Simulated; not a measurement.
# The antisite Al_N in AlN (F-43m) at charge −1

Aim: the structure, spin and electronic states of Al_N in AlN (F-43m) with charge −1. The model is a cell of 54 host atoms with 1 N taken out and 1 Al put in.

Program: an electronic-structure code. Level of theory: plane-wave PAW DFT, r2SCAN; relaxation and single points of a defect supercell at fixed charge in a uniform background. Results are calculated unless marked as measured.

### Step 1. Set-up

The cell holds 54 atoms: 28 Al and 26 N. Its edges and angles: a = 9.270 Å, b = 9.270 Å, c = 9.270 Å, α = 60.0°, β = 60.0°, γ = 60.0°. It derives from AlN (space group F-43m). Nearest the centre at fractional (0.417, 0.417, 0.417): Al28 at 0.00 Å, Al27 at 1.89 Å, Al45 at 1.89 Å, Al33 at 1.89 Å, Al29 at 1.89 Å, N40 at 3.09 Å, N44 at 3.09 Å, N34 at 3.09 Å. The cell carries charge −1.

As a file:

```xyz
54
Lattice="0.0000 6.5546 6.5546 6.5546 0.0000 6.5546 6.5546 6.5546 0.0000" Properties=species:S:1:pos:R:3 pbc="T T T"
Al    0.0000    0.0000    0.0000
N     1.0924    1.0924    1.0924
Al    2.1849    2.1849    0.0000
N     3.2773    3.2773    1.0924
Al    4.3698    4.3698    0.0000
N     5.4622    5.4622    1.0924
Al    2.1849    0.0000    2.1849
N     3.2773    1.0924    3.2773
Al    4.3698    2.1849    2.1849
N     5.4622    3.2773    3.2773
Al    6.5546    4.3698    2.1849
N     7.6471    5.4622    3.2773
Al    4.3698    0.0000    4.3698
N     5.4622    1.0924    5.4622
Al    6.5546    2.1849    4.3698
N     7.6471    3.2773    5.4622
Al    8.7395    4.3698    4.3698
N     9.8320    5.4622    5.4622
Al    0.0000    2.1849    2.1849
N     1.0924    3.2773    3.2773
Al    2.1849    4.3698    2.1849
N     3.2773    5.4622    3.2773
Al    4.3698    6.5546    2.1849
N     5.4622    7.6471    3.2773
Al    2.1849    2.1849    4.3698
N     3.2773    3.2773    5.4622
Al    4.3698    4.3698    4.3698
Al    5.4622    5.4622    5.4622
Al    6.5546    6.5546    4.3698
N     7.6471    7.6471    5.4622
Al    4.3698    2.1849    6.5546
N     5.4622    3.2773    7.6471
Al    6.5546    4.3698    6.5546
N     7.6471    5.4622    7.6471
Al    8.7395    6.5546    6.5546
N     9.8320    7.6471    7.6471
Al    0.0000    4.3698    4.3698
N     1.0924    5.4622    5.4622
Al    2.1849    6.5546    4.3698
N     3.2773    7.6471    5.4622
Al    4.3698    8.7395    4.3698
N     5.4622    9.8320    5.4622
Al    2.1849    4.3698    6.5546
N     3.2773    5.4622    7.6471
Al    4.3698    6.5546    6.5546
N     5.4622    7.6471    7.6471
Al    6.5546    8.7395    6.5546
N     7.6471    9.8320    7.6471
Al    4.3698    4.3698    8.7395
N     5.4622    5.4622    9.8320
Al    6.5546    6.5546    8.7395
N     7.6471    7.6471    9.8320
Al    8.7395    8.7395    8.7395
N     9.8320    9.8320    9.8320
```

Screening for the image-charge correction: ε∞ = 4.64, ε0 = 8.52, computed on the host (DFPT, PBEsol, on the r2SCAN cell), and a cell off the functional's own equilibrium shifts the ionic part.

The cell's shortest repeat is 9.3 Å.

The run is spin-polarised, with the moment locked to 1 μB.

### Step 2. Geometry, r2SCAN

Each atom starts 0.05 Å or so off its site in a random direction: a symmetric start keeps its symmetry, and would miss off-centre moves and Jahn–Teller distortions. Forces are taken at one point at (¼, ¼, ¼). The cell holds 1 electron more than the neutral one, with a uniform background that keeps it neutral on the whole. The electron count is odd, so at least one spin is unpaired; this run locks the moment at 1 μB.

Input file qm1_M1.relax/input.yaml:

```yaml
crystal:
  lattice:
    - [0.0, 2.18487925, 2.18487925]
    - [2.18487925, 0.0, 2.18487925]
    - [2.18487925, 2.18487925, 0.0]
  atoms:
    - { symbol: Al, position: [0.0, 0.0, 0.0] }
    - { symbol: "N", position: [0.25, 0.25, 0.25] }
  supercell: [3, 3, 3]
  defects: [{ substitution: { at: 27, symbol: Al } }]
total_charge: -1
basis:
  ecutwfc: 500
  xc_grid: 2
hamiltonian:
  xc: r2scan
kpoints:
  mp_grid: { grid: [1, 1, 1], shift: [0.25, 0.25, 0.25] }
magnetization:
  spin_polarized: true
  initial_magnetization: 1
  spin_locking: { lock_magnetization: hard }
scf:
  occupations: { method: fixed }
  max_iter: 80
output:
  forces: true
  charged_corrections: { epsilon: 4.64, static_epsilon: 8.52 }
relax:
  f_tol: 0.02
  max_steps: 80
  random_displacement: { amplitude: 0.05, seed: 9922 }
checkpoint:
  write: "../qm1_M1.relax.run"
  compress: false
  write_wavefunctions: true
  write_every: 100000
```

The run is started by

```sh
> dft run input.yaml --threads 4 --pin off --max-ram 7536MiB --backend cpu --events-out ev --progress --plain --runs-dir out
```

Numbers of over 12 decimals in the logs are rounded to 6 here.

The log of the run:

```text
[... repeated set-up lines and file paths are left out, and long positions are rounded to six places ...]
Warning: This run holds its total moment fixed (magnetization.spin_locking.lock_magnetization: hard) and mixes its density by anderson or broyden (scf.mixing.algorithm, typed or taken by auto). [...]
Engine: dft, aarch64-unknown-linux-gnu
Pseudopotentials: kind: paw
Pseudopotential: Al, paw, valence charge 3, recommended cutoff 500 eV (meta_gga), Al.paw
Pseudopotential: N, paw, valence charge 5, recommended cutoff 500 eV (meta_gga), N.paw
Functional definition: r2SCAN
  parameter k0 = 0.174
  parameter k1 = 0.065
  parameter a1 = 4.9479
  exchange = r2scan_x(k0 = k0, k1 = k1, a1 = a1)
  correlation = r2scan_c
Crystal: 54 atoms, lattice volume = 563.217 Å³
Basis set: ecut = 500 eV, 14331 PW (Γ), exchange–correlation on 144×144×144 points (8 copies of the dense FFT grid, shifted against one another)
Bands: 162, of which v1, the nominal top of the filled ones, is band 108 counted from 1 (107 counted from 0)
Symmetry: 1 space group operations
k-points: 1
Non-local potential: Al, projectors of the file, l = 0: 2, l = 1: 2, l = 2: 1
Non-local potential: N, projectors of the file, l = 0: 2, l = 1: 2, l = 2: 1
PAW form: soft (Blöchl's): semilocal exchange-correlation on the pseudo side does not see the compensation charge
PAW frozen core: Al, regenerated for the run's functional (the file was generated under x = pbe(κ = 0.804, μ = 0.219515), c = pbe(β = 0.066725))
PAW frozen core: N, regenerated for the run's functional (the file was generated under x = pbe(κ = 0.804, μ = 0.219515), c = pbe(β = 0.066725))
PAW one-centre angular grid: Al, 302 points (default); XC on 160 Gauss nodes
PAW one-centre angular grid: N, 302 points (default); XC on 160 Gauss nodes
Initial density: superposition of atomic densities (chi_scale 0.1, normalization cell, long waves kept (reshape's long-wave potential 0.30 eV rms))
Starting moments: Σ|m| = 1 μB on 54 of 54 sites
Initial wavefunctions: pseudopotential atomic-orbital guess
Functional: x = r2scan, c = r2scan; τ floored in thin density (d = 2e-4 eV/Å³)
SCF iter   1: F=—  HF=-25216.391842 eV  |F-HF|=—  |Δ(HF+E_count)|=         —  Δρ=6.36e-2 (↑6.36e-2 ↓6.30e-2)  dr2=1.19e2  dr2_τ=3.53e0  dr2_m=9.50e-2  M=1.000 μB ∫|m|=1.011 μB  β_m=1.20  ethr=3.10e-3  ⟨swp⟩=5.0  Hψ=1083  notcnv=0  defer=103
preconditioner: auto → Resta (q_TF=auto, 2.324 Å⁻¹)  ε∞=3.4  [insulator: Δε(μ)=0.055 eV  Ē_g=14.835 eV  n_scr=112 (ndim 8)  ℏωp=22.9 eV  f_vac=0.000  ε∞_Penn≈3.4]
spin=Collinear: Resta preconditioning applied to the charge; magnetization (m = ρ↑ − ρ↓) channel mixes plain (no charge-response kernel on spin).
SCF iter   2: F=—  HF=-25194.775604 eV  |F-HF|=—  |Δ(HF+E_count)|=    2.16e1  Δρ=3.43e-2 (↑3.43e-2 ↓3.43e-2)  dr2=3.70e1  dr2_τ=2.64e-1  dr2_m=5.78e-3  M=1.000 μB ∫|m|=1.208 μB  β_m=1.20  ethr=3.10e-3  ⟨swp⟩=3.0  Hψ=570  notcnv=0  defer=104  κ⁻¹=1.0e0(r=1)
SCF iter   3: F=—  HF=-25189.948402 eV  |F-HF|=—  |Δ(HF+E_count)|=    4.83e0  Δρ=1.73e-2 (↑1.73e-2 ↓1.73e-2)  dr2=5.21e0  dr2_τ=4.57e-2  dr2_m=2.19e-3  M=1.000 μB ∫|m|=1.362 μB  β_m=1.20  ethr=3.10e-3  ⟨swp⟩=3.5  Hψ=456  notcnv=0  defer=104  κ⁻¹=7.3e-2(r=2)
SCF iter   4: F=—  HF=-25190.262465 eV  |F-HF|=—  |Δ(HF+E_count)|=   3.14e-1  Δρ=1.12e-2 (↑1.10e-2 ↓1.12e-2)  dr2=1.53e0  dr2_τ=2.11e-2  dr2_m=6.60e-4  M=1.000 μB ∫|m|=1.309 μB  β_m=1.20  ethr=2.42e-3  ⟨swp⟩=2.0  Hψ=350  notcnv=0  defer=104  κ⁻¹=9.6e-3(r=3)
SCF iter   5: F=—  HF=-25190.365045 eV  |F-HF|=—  |Δ(HF+E_count)|=   1.03e-1  Δρ=2.19e-3 (↑2.16e-3 ↓2.19e-3)  dr2=9.27e-2  dr2_τ=1.03e-3  dr2_m=4.86e-4  M=1.000 μB ∫|m|=1.251 μB  β_m=1.20  ethr=7.12e-4  ⟨swp⟩=3.0  Hψ=397  notcnv=0  defer=104  κ⁻¹=2.7e-4(r=4)
SCF iter   6: F=—  HF=-25190.373700 eV  |F-HF|=—  |Δ(HF+E_count)|=   8.65e-3  Δρ=8.05e-4 (↑8.05e-4 ↓7.83e-4)  dr2=1.12e-2  dr2_τ=1.39e-4  dr2_m=3.95e-4  M=1.000 μB ∫|m|=1.256 μB  β_m=1.20  ethr=4.31e-5  ⟨swp⟩=2.0  Hψ=507  notcnv=0  defer=105  κ⁻¹=1.1e-4(r=5)
SCF iter   7: F=—  HF=-25190.377047 eV  |F-HF|=—  |Δ(HF+E_count)|=   3.35e-3  Δρ=3.95e-4 (↑3.73e-4 ↓3.95e-4)  dr2=2.14e-3  dr2_τ=2.15e-5  dr2_m=3.09e-5  M=1.000 μB ∫|m|=1.248 μB  β_m=1.20  ethr=5.22e-6  ⟨swp⟩=3.0  Hψ=396  notcnv=0  defer=105  κ⁻¹=1.7e-5(r=6)
SCF iter   8: F=—  HF=-25190.377460 eV  |F-HF|=—  |Δ(HF+E_count)|=   4.13e-4  Δρ=2.32e-4 (↑2.16e-4 ↓2.32e-4)  dr2=8.95e-4  dr2_τ=8.27e-6  dr2_m=5.69e-6  M=1.000 μB ∫|m|=1.242 μB  β_m=1.20  ethr=9.95e-7  ⟨swp⟩=2.0  Hψ=392  notcnv=0  defer=105  κ⁻¹=4.9e-6(r=7)
SCF iter   9: F=—  HF=-25190.377676 eV  |F-HF|=—  |Δ(HF+E_count)|=   2.15e-4  Δρ=8.54e-5 (↑7.94e-5 ↓8.54e-5)  dr2=1.61e-4  dr2_τ=8.38e-7  dr2_m=4.57e-6  M=1.000 μB ∫|m|=1.240 μB  β_m=1.20  ethr=4.16e-7  ⟨swp⟩=2.0  Hψ=440  notcnv=0  defer=105  κ⁻¹=9.6e-7(r=8)
SCF iter  10: F=—  HF=-25190.377700 eV  |F-HF|=—  |Δ(HF+E_count)|=   2.42e-5  Δρ=6.02e-5 (↑4.16e-5 ↓6.02e-5)  dr2=7.08e-5  dr2_τ=1.79e-7  dr2_m=1.65e-6  M=1.000 μB ∫|m|=1.241 μB  β_m=1.20  ethr=7.51e-8  ⟨swp⟩=2.0  Hψ=389  notcnv=0  defer=105  κ⁻¹=5.7e-7(r=8)
SCF iter  11: F=—  HF=-25190.377709 eV  |F-HF|=—  |Δ(HF+E_count)|=   8.81e-6  Δρ=4.83e-5 (↑3.02e-5 ↓4.83e-5)  dr2=4.32e-5  dr2_τ=8.35e-8  dr2_m=7.93e-7  M=1.000 μB ∫|m|=1.241 μB  β_m=1.20  ethr=3.29e-8  ⟨swp⟩=2.5  Hψ=468  notcnv=0  defer=105  κ⁻¹=1.2e-6(r=8)
SCF iter  12: F=—  HF=-25190.377714 eV  |F-HF|=—  |Δ(HF+E_count)|=   5.83e-6  Δρ=3.51e-5 (↑2.46e-5 ↓3.51e-5)  dr2=2.29e-5  dr2_τ=6.26e-8  dr2_m=3.73e-7  M=1.000 μB ∫|m|=1.240 μB  β_m=1.20  ethr=2.01e-8  ⟨swp⟩=2.5  Hψ=521  notcnv=0  defer=105  κ⁻¹=9.8e-7(r=8)
SCF iter  13: F=—  HF=-25190.377715 eV  |F-HF|=—  |Δ(HF+E_count)|=   1.86e-7  Δρ=1.51e-5 (↑1.32e-5 ↓1.51e-5)  dr2=3.74e-6  dr2_τ=3.64e-8  dr2_m=1.30e-7  M=1.000 μB ∫|m|=1.240 μB  β_m=1.20  ethr=4.65e-9  ⟨swp⟩=2.0  Hψ=1019  notcnv=0  κ⁻¹=1.0e-5(r=8)
SCF iter  14: F=—  HF=-25190.377714 eV  |F-HF|=—  |Δ(HF+E_count)|=   2.38e-7  Δρ=9.80e-6 (↑7.71e-6 ↓9.80e-6)  dr2=1.51e-6  dr2_τ=1.40e-8  dr2_m=5.46e-8  M=1.000 μB ∫|m|=1.240 μB  β_m=1.20  ethr=1.74e-9  ⟨swp⟩=3.5  Hψ=792  notcnv=0  κ⁻¹=6.7e-5(r=8)
SCF iter  15: F=-25190.377715 eV  HF=-25190.377715 eV  |F-HF|=3.46e-9  |Δ(HF+E_count)|=   8.02e-7  Δρ=4.61e-6 (↑4.03e-6 ↓4.61e-6)  dr2=3.18e-7  dr2_τ=3.50e-9  dr2_m=1.32e-8  M=1.000 μB ∫|m|=1.240 μB  ethr=7.02e-10  ⟨swp⟩=4.0  Hψ=714  notcnv=0
SCF 1 converged in 15 iterations: F = -25190.377715 eV  dr2 = 3.18e-7
  greatest PAW one-centre occupation: 0.800 electrons in one spin orbital (limit 2), on the N atom at site 31 (counted from 0), in its partial waves of l = 0
[...]
SCF iter   2: F=—  HF=-25197.492558 eV  |F-HF|=—  |Δ(HF+E_count)|=   1.88e-5  Δρ=8.59e-5 (↑7.29e-5 ↓8.59e-5)  dr2=1.44e-4  dr2_τ=4.29e-7  dr2_m=1.30e-6  M=1.000 μB ∫|m|=1.291 μB  β_m=1.20  ethr=1.08e-7  ⟨swp⟩=2.0  Hψ=502  notcnv=0  defer=100  κ⁻¹=1.0e0(r=1)
SCF iter   3: F=—  HF=-25197.492560 eV  |F-HF|=—  |Δ(HF+E_count)|=   2.36e-6  Δρ=4.84e-5 (↑4.21e-5 ↓4.84e-5)  dr2=4.81e-5  dr2_τ=1.44e-7  dr2_m=1.83e-7  M=1.000 μB ∫|m|=1.291 μB  β_m=1.20  ethr=6.70e-8  ⟨swp⟩=2.0  Hψ=387  notcnv=0  defer=100  κ⁻¹=2.1e-1(r=2)
SCF iter   4: F=—  HF=-25197.492321 eV  |F-HF|=—  |Δ(HF+E_count)|=   2.40e-4  Δρ=2.08e-5 (↑2.08e-5 ↓1.81e-5)  dr2=9.14e-6  dr2_τ=2.90e-8  dr2_m=9.90e-8  M=1.000 μB ∫|m|=1.291 μB  β_m=1.20  ethr=2.24e-8  ⟨swp⟩=2.0  Hψ=387  notcnv=0  defer=100  κ⁻¹=1.6e-2(r=3)
SCF iter   5: F=—  HF=-25197.492321 eV  |F-HF|=—  |Δ(HF+E_count)|=   2.35e-7  Δρ=6.32e-6 (↑6.01e-6 ↓6.32e-6)  dr2=8.22e-7  dr2_τ=4.72e-9  dr2_m=3.38e-8  M=1.000 μB ∫|m|=1.291 μB  β_m=1.20  ethr=4.25e-9  ⟨swp⟩=2.0  Hψ=401  notcnv=0  defer=100  κ⁻¹=1.3e-3(r=4)
SCF iter   6: F=—  HF=-25197.492321 eV  |F-HF|=—  |Δ(HF+E_count)|=   3.14e-7  Δρ=4.13e-6 (↑3.38e-6 ↓4.13e-6)  dr2=3.13e-7  dr2_τ=1.45e-9  dr2_m=7.91e-9  M=1.000 μB ∫|m|=1.291 μB  β_m=1.20  ethr=3.82e-10  ⟨swp⟩=2.0  Hψ=387  notcnv=0  defer=100  κ⁻¹=6.2e-4(r=5)
SCF iter   7: F=—  HF=-25197.492321 eV  |F-HF|=—  |Δ(HF+E_count)|=   6.51e-8  Δρ=2.35e-6 (↑2.01e-6 ↓2.35e-6)  dr2=9.65e-8  dr2_τ=4.82e-10  dr2_m=1.68e-9  M=1.000 μB ∫|m|=1.291 μB  β_m=1.20  ethr=4.65e-11  ⟨swp⟩=2.0  Hψ=934  notcnv=0  κ⁻¹=2.2e-4(r=6)
SCF iter   8: F=-25197.492321 eV  HF=-25197.492321 eV  |F-HF|=2.62e-9  |Δ(HF+E_count)|=   3.25e-8  Δρ=8.00e-7 (↑8.00e-7 ↓7.90e-7)  dr2=1.32e-8  dr2_τ=7.41e-11  dr2_m=2.33e-10  M=1.000 μB ∫|m|=1.291 μB  ethr=4.49e-11  ⟨swp⟩=4.0  Hψ=715  notcnv=0
SCF 9 converged in 8 iterations: F = -25197.492321 eV  dr2 = 1.32e-8
relax step   9: F+E_penalty+E_count = -25197.49232137 eV  Δ(F+E_penalty+E_count) = -1.544e-4 eV  max|allowed force component| = 1.051e-2 eV/Å  Δτ_max = 0.0046 Å  (8 SCF iters, accepted)
NSCF: frozen V_eff on 1 k-points
the band table was solved once a step of the walk had ended and its energy, with any forces and stress, was formed, with the checks that follow a solve (1904 applications of the Hamiltonian). They found nothing against the state; [...]
iter 1 solved again at ethr=6.16e-12 eV; its pass at ethr=3.10e-3 eV (dr2=1.32e-8 eV) is discarded
SCF iter   1: F=—  HF=-25197.492321 eV  |F-HF|=—  |Δ(HF+E_count)|=         —  Δρ=7.99e-7 (↑7.99e-7 ↓7.90e-7)  dr2=1.32e-8  dr2_τ=7.41e-11  dr2_m=2.33e-10  M=1.000 μB ∫|m|=1.291 μB  β_m=1.20  ethr=6.16e-12  ⟨swp⟩=1.0  Hψ=906  notcnv=0
SCF iter   2: F=-25197.492321 eV  HF=-25197.492321 eV  |F-HF|=2.26e-9  |Δ(HF+E_count)|=   2.62e-9  Δρ=5.74e-7 (↑5.74e-7 ↓5.63e-7)  dr2=6.79e-9  dr2_τ=2.83e-11  dr2_m=4.11e-11  M=1.000 μB ∫|m|=1.291 μB  ethr=6.15e-12  ⟨swp⟩=3.0  Hψ=552  notcnv=0
SCF 10 converged in 2 iterations: F = -25197.492321 eV  dr2 = 6.79e-9
NSCF: frozen V_eff on 1 k-points
the band table was solved once a step of the walk had ended and its energy, with any forces and stress, was formed, with the checks that follow a solve (1261 applications of the Hamiltonian). They found nothing against the state; [...]
SCF converged after 2 iterations
Stability not checked: this state was not tested for a lower state beside it, because the mixer in use, unlike msr1, does not test its closes by its own steps (another_mixer; see scf.mixing.algorithm and scf.lower_state_search)
Magnetization: 1.0000 μB (108.0000 up, 107.0000 down)
Absolute magnetization: 1.3044 μB (∫|ρ↑−ρ↓|, with the PAW one-centre terms)
Spin contamination: 0.0206 ħ² per cell (⟨S²⟩ above its minimum at these occupations)
Per-site moments (μB) at R_I (Å): [(-1.1410539835276005e-5, 0.779184), (-0.00099669, 0.778224), (0.00131353, 0.753327), [... 51 left out ...]
Free energy (F): -25197.492321 eV
Harris-Foulkes:  -25197.492321 eV  (|F-HF|=2.26e-9)
Internal energy: -25197.492321 eV  (E = F + TS)
E sigma→0 (E₀):  -25197.492321 eV
Fermi energy:    10.354744 (↑ 10.221455, ↓ 10.354744) eV
--- Per-component energies (eV) ---
  E_band       = 359.519340
  E_kinetic    = 4277.140879
  E_local      = -5983.744476  (includes V_loc(G=0)·N_el)
  E_nonlocal   = 1444.823003
  E_hartree    = 2132.027771
  E_xc         = -2662.325985
  E_vxc        = -3185.300741  (∫ρ·V_xc dr)
  E_paw        = -16618.743310  (= ΣΔE_a)
  E_vpaw       = -627.079034  (= ΣTr[D̂ρ^β])
  E_aug_tail   = 0.000448  (compensation charges beyond the density's cutoff)
  E_vtau       = 169.623753  (kinetic-family band-sum trace: ∫τ·v_τ [+ j·A + Jᵃ·Aᵃ] dr)
  E_ewald      = -7784.218947
  E_core_change = -2.451705  (= ΣΔE_core)
  E_smearing   = -0.000000  (= −TS)
  E_closure    = 0.000000  (closes the sum)
  E_deformation_potential = -17.445949  (in the stress; not in F)
  Σ components = -25197.492321   (vs F -25197.492321, Δ=0.00e0)
--- Forces (eV/Å), atoms counted from 1 ---
  atom   1  Al     0.00174898    -0.00079227    -0.00029418
  atom   2  N      0.00150276    -0.00100051     0.00046268
  [... 7 atoms left out ...]
  atom  10  N      0.00183522    -0.00517673    -0.00047633
  [... 11 atoms left out ...]
  atom  22  N      0.00118378     0.00018416     0.00054419
  [... 4 atoms left out ...]
  atom  27  Al    -0.00140120    -0.00008751     0.00409036
  atom  28  Al     0.00240496    -0.00088090    -0.00845781
  atom  29  Al    -0.00396010     0.00436856     0.00048266
  atom  30  N      0.00250758    -0.00208063     0.00009942
  [... 1 atom left out ...]
  atom  32  N      0.00462193    -0.00090576    -0.00214636
  atom  33  Al    -0.00237397    -0.00457905     0.01082214
  atom  34  N      0.00119584    -0.00244769    -0.00317270
  [... 10 atoms left out ...]
  atom  45  Al     0.00216011    -0.00145531     0.00326836
  [... 9 atoms left out ...]
  max |Σ_I F_I| component: 9.44e-2 eV/Å
--- Charged-cell corrections in eV (Makov–Payne, q = -1.000 e, ε = 8.520) ---
  F (periodic)     = -25197.492321  (uncorrected; the corrections below are reported, never added to it)
  E_corr1          = +0.295549  (monopole, q²α_M/2εL)
  F Makov-Payne    = -25197.196772  (F + E_corr1; no measured alignment; for a localised charge, not one spread in a band: unchecked)
  no potential alignment in this run, which stands beside a crystal: run the host's input off dft write-host-input, and read the two finished runs by dft place-levels (neither reads a slab, a wire or a sheet, whose cell leaves a vacuum)
--- Band table (eV) ---
  k-point 0 ↑: bands = ["-8.9376", "-8.2005", "-7.8388", "-7.8168", [... 154 left out ...] "18.4572", "18.5813", "18.6540", "18.6715"]
  k-point 0 ↓: bands = ["-8.9256", "-8.1862", "-7.8240", "-7.7912", [... 154 left out ...] "18.5098", "18.5939", "18.6828", "18.7040"]
--- Relaxed structure (9 steps of the walk, 8 accepted, 0 SCFs on fresh bases) ---
  F+E_penalty+E_count = -25197.49232137 eV   max|allowed force component| = 1.051e-2 eV/Å
  atoms:
    - { symbol: Al, position: [-0.001638, 0.001661, -0.000560] }
    - { symbol: N, position: [0.083039, 0.084176, 0.083581] }
    [... 7 atoms left out ...]
    - { symbol: N, position: [0.072436, 0.418476, 0.415017] }
    [... 11 atoms left out ...]
    - { symbol: N, position: [0.416444, 0.070173, 0.417701] }
    [... 4 atoms left out ...]
    - { symbol: Al, position: [0.318985, 0.315776, 0.320467] }
    - { symbol: Al, position: [0.419493, 0.406993, 0.417103] }
    - { symbol: Al, position: [0.312188, 0.328255, 0.706166] }
    - { symbol: N, position: [0.416205, 0.417585, 0.759840] }
    [... 1 atom left out ...]
    - { symbol: N, position: [0.414534, 0.757209, 0.078261] }
    - { symbol: Al, position: [0.324067, 0.700470, 0.326621] }
    - { symbol: N, position: [0.417640, 0.758934, 0.418786] }
    [... 10 atoms left out ...]
    - { symbol: Al, position: [0.707806, 0.326600, 0.312790] }
    [... 9 atoms left out ...]
```

Wall time 3 min (4 threads of Arm Neoverse V1, shared host); peak memory 1.8 GiB; 12 min of CPU time.

Step by step:

| step | energy less that of the first step (eV) | largest force component (eV/Å) |
| --- | --- | --- |
| 1 | 0.0000 | 6.5091 |
| 2 | -5.7855 | 2.2701 |
| 3 | -6.9223 | 0.6468 |
| 4 | -7.0279 | 0.5277 |
| 5 | -6.5386 | 1.6763 |
| 6 | -7.0974 | 0.1849 |
| 7 | -7.1141 | 0.0291 |
| 8 | -7.1145 | 0.0110 |
| 9 | -7.1146 | 0.0105 |

Relaxation step 5 was tried and not accepted.

The atoms that moved most (Å, from the sites as typed, ahead of the random displacement, the mean shift of all atoms taken out):

| atom | dx | dy | dz | length |
| --- | --- | --- | --- | --- |
| Al27 | -0.206 | -0.173 | -0.210 | 0.342 |
| Al45 | -0.186 | 0.140 | 0.225 | 0.323 |
| Al29 | 0.219 | 0.125 | -0.173 | 0.306 |
| Al33 | 0.171 | -0.100 | 0.160 | 0.254 |
| N44 | -0.080 | -0.015 | 0.096 | 0.126 |
| N22 | -0.086 | 0.010 | -0.089 | 0.124 |
| N12 | 0.089 | -0.019 | -0.075 | 0.118 |
| N46 | 0.000 | 0.072 | 0.067 | 0.099 |

The largest force component ends at 0.0105 eV/Å, within the tolerance of 0.02 eV/Å. The energy fell by 7.11 eV, counted from the randomly displaced start.

Neighbours of Al28 at the end:

| atom | distance (Å) |
| --- | --- |
| Al27 | 2.183 |
| Al45 | 2.186 |
| Al29 | 2.192 |
| Al33 | 2.223 |
| N40 | 3.106 |
| N24 | 3.111 |
| N22 | 3.134 |
| N26 | 3.159 |
| N10 | 3.175 |
| N32 | 3.195 |
| N44 | 3.201 |
| N46 | 3.203 |
| N30 | 3.212 |
| N16 | 3.214 |

(Part 1 of 2 ends here.)

[Logs are printed without paths, hosts, clocks, repeated set-up lines and the standing remarks that a program may print on its own settings, such as how far it seeks lower states.]

[Hosts, paths, dates, database ids (printed as entryN), source tags and the programs' standing remarks are cut or masked in the printed files.]

[A defect's name tells the site on which it was built; relaxed atoms can leave that site.]

[For some hosts the program warned that the k-mesh of the response run may be too coarse for force constants and the static dielectric constant; such warnings are not shown here.]
